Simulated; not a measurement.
# Charge state +1 of C_Ga in GaN (F-43m), part 2 of 2

Aim: the structure, spin and electronic states of C_Ga in GaN (F-43m) with charge +1. The model is a cell of 54 host atoms with 1 Ga taken out and 1 C put in.

Plane-wave PAW DFT, r2SCAN; relaxation and single points of a defect supercell at fixed charge in a uniform background.

So far: The starting structure; Relaxation, r2SCAN.

### 3. Single point

Level of this step: plane-wave PAW DFT, r2SCAN; single point of a charged defect supercell on the structure relaxed with r2SCAN; PAW set soft_1.

This run also reports how far each state near the gap is spread.

Contents of qp1.point/input.yaml:

```yaml
crystal:
  checkpoint: "../qp1.relax.run"
  host: checkpoint
total_charge: 1
basis:
  ecutwfc: 500
  xc_grid: 2
hamiltonian:
  xc: r2scan
  pseudopotentials: { kind: paw, paw: { folder: soft_1 } }
kpoints:
  mp_grid: { grid: [2, 2, 2], shift: [0.5, 0.5, 0.5] }
scf:
  occupations: { method: fixed }
  max_iter: 60
output:
  forces: true
  eigenvalues: true
  charged_corrections:
    epsilon: 6.0
    static_epsilon: 10.56
    defect_position: [0.333333, 0.666667, 0.666667]
  eigenstates: { localisation: true }
  populations: true
  band_densities: [{ bands: [v1, v1] }, { bands: [c1, c1] }]
  write_density: true
  write_potential: true
  volumetric_format: npy
checkpoint:
  read: "../qp1.relax.run"
  write: "../qp1.point.run"
  compress: false
  write_wavefunctions: false
  write_every: 100000
```

Run with:

```
$ dft run input.yaml --threads 4 --pin off --max-ram 7536MiB --backend cpu --events-out ev --progress --plain --runs-dir out
```

Numbers of over 12 decimals in the logs are rounded to 6 here.

What it wrote:

```text
[...]
Warning: at least one further symmetry operation maps every atom of the structure, as the run holds it, onto an atom to within 4.15e-5 (fractional), and is not used: no operation is sought that the atoms, as the run holds them, miss by more than 2.00e-5, [...]
crystal.checkpoint: the structure is that of <dir>, a `relax` run, at its step 6: its result, under r2scan at a charge of 1 e; 54 atoms read, 0 with a starting moment; crystal.structure_sha256 for this input is
[...]
Crystal: 54 atoms, lattice volume = 614.353 Å³
Basis set: ecut = 500 eV, 15593 PW (Γ), exchange–correlation on 144×144×144 points (8 copies of the dense FFT grid, shifted against one another)
Bands: 292, of which v1, the nominal top of the filled ones, is band 238 counted from 1 (237 counted from 0)
Symmetry: 1 space group operations
[...]
k-points: 4 of 8 (time reversal used)
[...]
SCF iter   1: F=—  HF=-109229.036811 eV  |F-HF|=—  |Δ(HF+E_count)|=         —  Δρ=2.38e-6  dr2=4.01e-8  dr2_τ=6.32e-10  ethr=2.66e-11  ⟨swp⟩=3.0  Hψ=2881  notcnv=0
[...]
SCF iter   2: F=-109229.036811 eV  HF=-109229.036811 eV  |F-HF|=2.10e-9  |Δ(HF+E_count)|=   6.27e-9  Δρ=1.59e-6  dr2=1.90e-8  dr2_τ=2.64e-10  ethr=8.42e-12  ⟨swp⟩=6.2  Hψ=5759  notcnv=0
SCF 1 converged in 2 iterations: F = -109229.036811 eV  dr2 = 1.90e-8
[...]
SCF converged after 2 iterations
Free energy (F): -109229.036811 eV
[...]
Internal energy: -109229.036811 eV  (E = F + TS)
E sigma→0 (E₀):  -109229.036811 eV
Fermi energy:    9.139922 eV
[...]
--- Forces (eV/Å), atoms counted from 1 ---
  atom   1  Ga    -0.00086458     0.00020682    -0.00052607
  atom   2  N     -0.00037189     0.00134962     0.00152029
  [... 15 atoms left out ...]
  atom  18  N     -0.00338754     0.00309495     0.00414660
  [... 6 atoms left out ...]
  atom  25  Ga     0.00269608     0.00160298    -0.00022264
  [... 3 atoms left out ...]
  atom  29  Ga    -0.00142430    -0.00152770    -0.00109813
  atom  30  N      0.00288032    -0.00209535     0.00479751
  [... 3 atoms left out ...]
  atom  34  N      0.00473383     0.00492014    -0.00165299
  atom  35  C     -0.00221335    -0.00342494    -0.00319572
  atom  36  N     -0.00466387    -0.00342845    -0.00403875
  [... 10 atoms left out ...]
  atom  47  Ga    -0.00191549     0.00243286     0.00196922
  [... 3 atoms left out ...]
  atom  51  Ga    -0.00209729     0.00093974     0.00186886
  [... 1 atom left out ...]
  atom  53  Ga    -0.00233911     0.00094319     0.00177258
  [... 1 atom left out ...]
  max |Σ_I F_I| component: 2.80e-3 eV/Å
--- Charged-cell corrections in eV (Makov–Payne, q = +1.000 e, ε = 6.000 of the electrons, 10.560 with the ions) ---
[...]
E_corr1          = +0.407697  (monopole, q²α_M/2εL)
  F Makov-Payne    = n/a  (the rows are of the electrons' constant alone; dft place-levels tells what screens the charge)
[...]
--- Band table (eV) ---
[...]
[... further k-points left out ...]
--- Löwdin populations: 54 sites ---
  site symbol       q [e]
     0     Ga     12.1491
     1      N      5.7983
  [... 15 atoms left out ...]
    17      N      5.5759
  [... 6 atoms left out ...]
    24     Ga     12.1638
  [... 3 atoms left out ...]
    28     Ga     12.1639
    29      N      5.5759
  [... 3 atoms left out ...]
    33      N      5.5759
    34      C      3.5680
    35      N      5.5762
  [... 10 atoms left out ...]
    46     Ga     12.1638
  [... 3 atoms left out ...]
    50     Ga     12.1638
  [... 1 atom left out ...]
    52     Ga     12.1641
  [... 1 atom left out ...]
  spilling = 0.001678 (of n_electrons = 476.000000)
--- Band densities, each state counted as filled ---
  window                                       electrons  max residual (eV)  cut levels
  bands: [v1, v1]                               2.000000             2.5e-9           1
  bands: [c1, c1]                               2.000000             2.1e-5           0
```

Run time: 56 s. Hardware: 4 threads of Arm Neoverse V1, shared host; peak memory 4.2 GiB; 3.7 min of CPU time.

States next to the filling edge at the first k-point, on the run's own zero (eigenstates.tsv). The participation number counts the atoms that a state is spread over, of 54; bands count from 0.

| spin | band | energy (eV) | occupation | participation | largest share on | share |
| --- | --- | --- | --- | --- | --- | --- |
| both | 232 | 8.487 | 2.00 | 28.9 | N44 | 0.08 |
| both | 233 | 8.545 | 2.00 | 28.2 | N30 | 0.06 |
| both | 234 | 8.709 | 2.00 | 34.3 | N36 | 0.06 |
| both | 235 | 8.709 | 2.00 | 34.3 | N36 | 0.06 |
| both | 236 | 9.140 | 2.00 | 33.1 | N40 | 0.05 |
| both | 237 | 9.140 | 2.00 | 33.1 | N44 | 0.05 |
| both | 238 | 11.705 | 0.00 | 44.5 | C35 | 0.03 |
| both | 239 | 12.964 | 0.00 | 40.3 | C35 | 0.06 |
| both | 240 | 13.349 | 0.00 | 28.8 | C35 | 0.07 |
| both | 241 | 13.349 | 0.00 | 28.8 | C35 | 0.07 |
| both | 242 | 13.524 | 0.00 | 40.3 | C35 | 0.06 |

Under r2SCAN at the first k-point of a 2×2×2 shifted mesh, the highest filled state is spread over 33 of 54 atoms, and the lowest empty one, 2.56 eV above it, is spread over 45 of 54 atoms.

Valence electrons by atom (Löwdin), nearest atoms first, with the excess over far atoms of the same element, which can also hold differences between inequivalent host sites (the log counts sites from 0):

| atom | distance from the centre (Å) | electrons | excess |
| --- | --- | --- | --- |
| C35 | 0.01 | 3.568 | - |
| N30 | 1.59 | 5.576 | -0.213 |
| N34 | 1.59 | 5.576 | -0.213 |
| N36 | 1.59 | 5.576 | -0.212 |
| N18 | 1.60 | 5.576 | -0.213 |
| Ga47 | 3.13 | 12.164 | 0.010 |
| Ga25 | 3.13 | 12.164 | 0.010 |
| Ga29 | 3.13 | 12.164 | 0.010 |

Smooth density of the highest filled band in the ac plane at fractional y = 0.667, through the centre, with atoms of Ga and C within 0.45 Å of it.

Ten steps, logarithmic in the rise over the least value, from '0' (0.00 × 1e-2 Å⁻³) to '9' (2.51 × 1e-2 Å⁻³), each cell a mean:
```
773022225863023315873112213
232110001232101112343200111
345431123443200013566421001
357764224676420013578752101
257996324688742101479974210
136898521479974221147986422
413577642137886345214777435
851245543103665348841455437
773112211321344315862123214
343210002443222101343211112
555421002566532113566531013
578752102579864112578753113
478975311369986311368975311
257986422136886421136887421
414677546412465346403677546
951355448851133238841355448
863123314763101113752123214
333101111232100012232101001
455421013555320012455431013
578753113577642102478763113
468985312578975310369986301
247887521257997532037997421
303677545314687546403677535
851255448841355448951245437
```
Columns run along a (9.5 Å), rows up along c (9.5 Å). Atoms in or near the plane, at fractional coordinates: Ga at (0.01, 0.00), Ga at (0.00, 0.33), Ga at (0.01, 0.66), Ga at (0.33, 0.00), Ga at (0.33, 0.34), C at (0.33, 0.67), Ga at (0.67, 0.00), Ga at (0.66, 0.34), Ga at (0.66, 0.66).

Smooth density of the lowest empty band in the ac plane at fractional y = 0.667, through the centre, with atoms of Ga and C within 0.45 Å of it.

Values in Å⁻³, 13 rows by 16 columns, each cell a mean:
```
 0.001  0.003  0.000  0.000  0.002  0.000  0.010  0.016  0.008  0.005  0.001  0.000  0.003  0.006  0.012  0.014
 0.007  0.002  0.001  0.000  0.000  0.001  0.004  0.010  0.015  0.011  0.003  0.001  0.001  0.005  0.013  0.016
 0.006  0.007  0.011  0.002  0.007  0.003  0.011  0.009  0.007  0.017  0.010  0.002  0.007  0.002  0.011  0.017
 0.005  0.003  0.010  0.005  0.043  0.054  0.014  0.010  0.003  0.008  0.004  0.004  0.003  0.002  0.004  0.007
-0.004  0.003  0.001  0.001  0.024  0.066  0.051  0.005  0.001  0.003 -0.003  0.002  0.002  0.000  0.001  0.003
 0.002  0.001  0.000  0.000  0.002  0.011  0.016  0.005  0.000  0.000  0.001  0.001  0.002  0.001  0.001  0.001
 0.002  0.002  0.001  0.000  0.000  0.001  0.010  0.010  0.001  0.000  0.000  0.001  0.002  0.001  0.001  0.001
 0.001  0.001  0.002  0.001  0.002  0.003  0.004  0.008  0.002  0.004  0.002  0.001  0.002  0.001  0.001  0.001
 0.000  0.001  0.002  0.001  0.003 -0.007  0.008  0.010  0.009  0.012 -0.006  0.001  0.002  0.001  0.001  0.001
 0.001  0.001  0.001  0.001  0.002  0.004  0.008  0.016  0.015  0.016  0.012  0.005  0.002  0.001  0.001  0.001
 0.001  0.001  0.001  0.001  0.001  0.000  0.002  0.003  0.006  0.009  0.005  0.001  0.002  0.000  0.001  0.001
 0.001  0.002  0.002  0.001  0.002  0.002  0.004  0.007  0.001  0.003  0.002  0.001  0.007  0.003  0.001  0.002
-0.002  0.001  0.001  0.001  0.002 -0.002  0.006  0.003  0.001  0.001 -0.002  0.000  0.001  0.001  0.005  0.003
```
Columns run along a (9.5 Å), rows up along c (9.5 Å). Atoms in or near the plane, at fractional coordinates: Ga at (0.01, 0.00), Ga at (0.00, 0.33), Ga at (0.01, 0.66), Ga at (0.33, 0.00), Ga at (0.33, 0.34), C at (0.33, 0.67), Ga at (0.67, 0.00), Ga at (0.66, 0.34), Ga at (0.66, 0.66).

Valence density in the ac plane at fractional y = 0.667, through the centre, with atoms of Ga and C within 0.45 Å of it. It is the smooth field of the valence electrons, not physical close to the nuclei.

Ten steps, logarithmic in the rise over the least value, from '_' (0 e/Å³) to '@' (36 e/Å³), each cell a mean:
```
@@%%==..______::##@@##--..______::**@@##--..______::++
--==--..________::====::__________..--==::..________..
........__________......____________........__________
__..::::..________..::....__________....::....________
__..::--::....__....::--::..________..::::::::..______
....::------::....::------::............::--::......::
++::..::----::------------::..::==**==::..::::....--**
@@##::....::::--------::::....::++@@@@++::........==%%
@@%%==..____....::----::..____..::##@@##--..______::++
--==--..________..::--::..________::====::..________..
........__________::::::..__________........__________
....::....________..----::..________..::::....________
..::::::::..____....::----::..______..::::::::..______
....::::::....::::....::::::....::::....::::::....::::
++::..::::..::++##**::........::++##**::::::::..::==**
@@**::........++@@@@**::______..++@@@@**::........++@@
@@##--..______::++%%**--________::++%%**--..______::**
--==::..________..----::__________..----::__________..
........__________........__________........__________
....::....________....::....________....::....________
..::::::::..______..::::::::..______..::::::::..______
....::::::............::--::....::::....::--::......::
++::::::::..::==**==::..::::..::==**++::..::::....--**
@@##::......::++@@@@++::........++@@@@**::........==%%
```
Columns run along a (9.5 Å), rows up along c (9.5 Å). Atoms in or near the plane, at fractional coordinates: Ga at (0.01, 0.00), Ga at (0.00, 0.33), Ga at (0.01, 0.66), Ga at (0.33, 0.00), Ga at (0.33, 0.34), C at (0.33, 0.67), Ga at (0.67, 0.00), Ga at (0.66, 0.34), Ga at (0.66, 0.66).

From the caveats of place-levels on the r2SCAN run of this state at a 2×2×2 shifted mesh, each cut to its opening words:

- charge +1: it parts from the run at its places by a charge that spreads by about 1.8 Å along one vector (1.3 Å or more is wide), by its potential at epsilon 6, taken for [...]
- charge +1: its alignment with the host at atomic sites is doubtful: the mean over the far sites moves by -0.2016 eV from their farther parts to their nearer, more than [...]

### 4. What came out

```
charge                                                                 : +1
total moment                                                           : none, the run has no spin polarisation
energy gained in the first finished relaxation of this state as set up : 3.93 eV, from the randomly displaced start
largest displacement from the ideal sites                              : 0.36 Å
neighbours of C35                                                      : N 1.59, N 1.59, N 1.59, N 1.59, Ga 3.13, Ga 3.13, Ga 3.13, Ga 3.13, Ga 3.13, Ga 3.13, Ga 3.13, Ga 3.13, Ga 3.13, Ga 3.13 Å
move of C35 off its site                                               : 0.00 Å
highest filled state at the first k-point                              : spread over 33 of 54 atoms
lowest empty state at the first k-point                                : 2.56 eV above it, spread over 45 of 54 atoms
```

At charge +1 the cell relaxes by 3.93 eV from its start (a figure that depends in part on that start) in its first finished relaxation; after the last one (r2SCAN) atoms stand up to 0.36 Å from the ideal sites; at the first k-point the highest filled state is spread over 33 of 54 atoms and the lowest empty one lies 2.56 eV above it. place-levels (r2SCAN) holds charge +1 at 0 μB, and puts (+1/0) at 2.25 eV (with band filling) above the valence top, with a gap of 2.17 eV. The energy fell by 3.932 eV from the randomly displaced start; against the sites as typed, N30 ends farthest off, by 0.36 Å, once the mean shift is taken out. Against a neutral run at the same places, place-levels reads the difference in charge as wide (1.79 Å where it is widest against the cell, wide from 1.35 Å); the carrier so read can be that of either run. Keep in mind: r2SCAN makes the gap too small and tends to spread out bound carriers.

[Logs are printed without paths, hosts, clocks, repeated set-up lines and the standing remarks that a program may print on its own settings, such as how far it seeks lower states.]

[Hosts, paths, dates, database ids (printed as entryN), source tags and the programs' standing remarks are cut or masked in the printed files.]

[A defect's name tells the site on which it was built; relaxed atoms can leave that site.]

[For some hosts the program warned that the k-mesh of the response run may be too coarse for force constants and the static dielectric constant; such warnings are not shown here.]
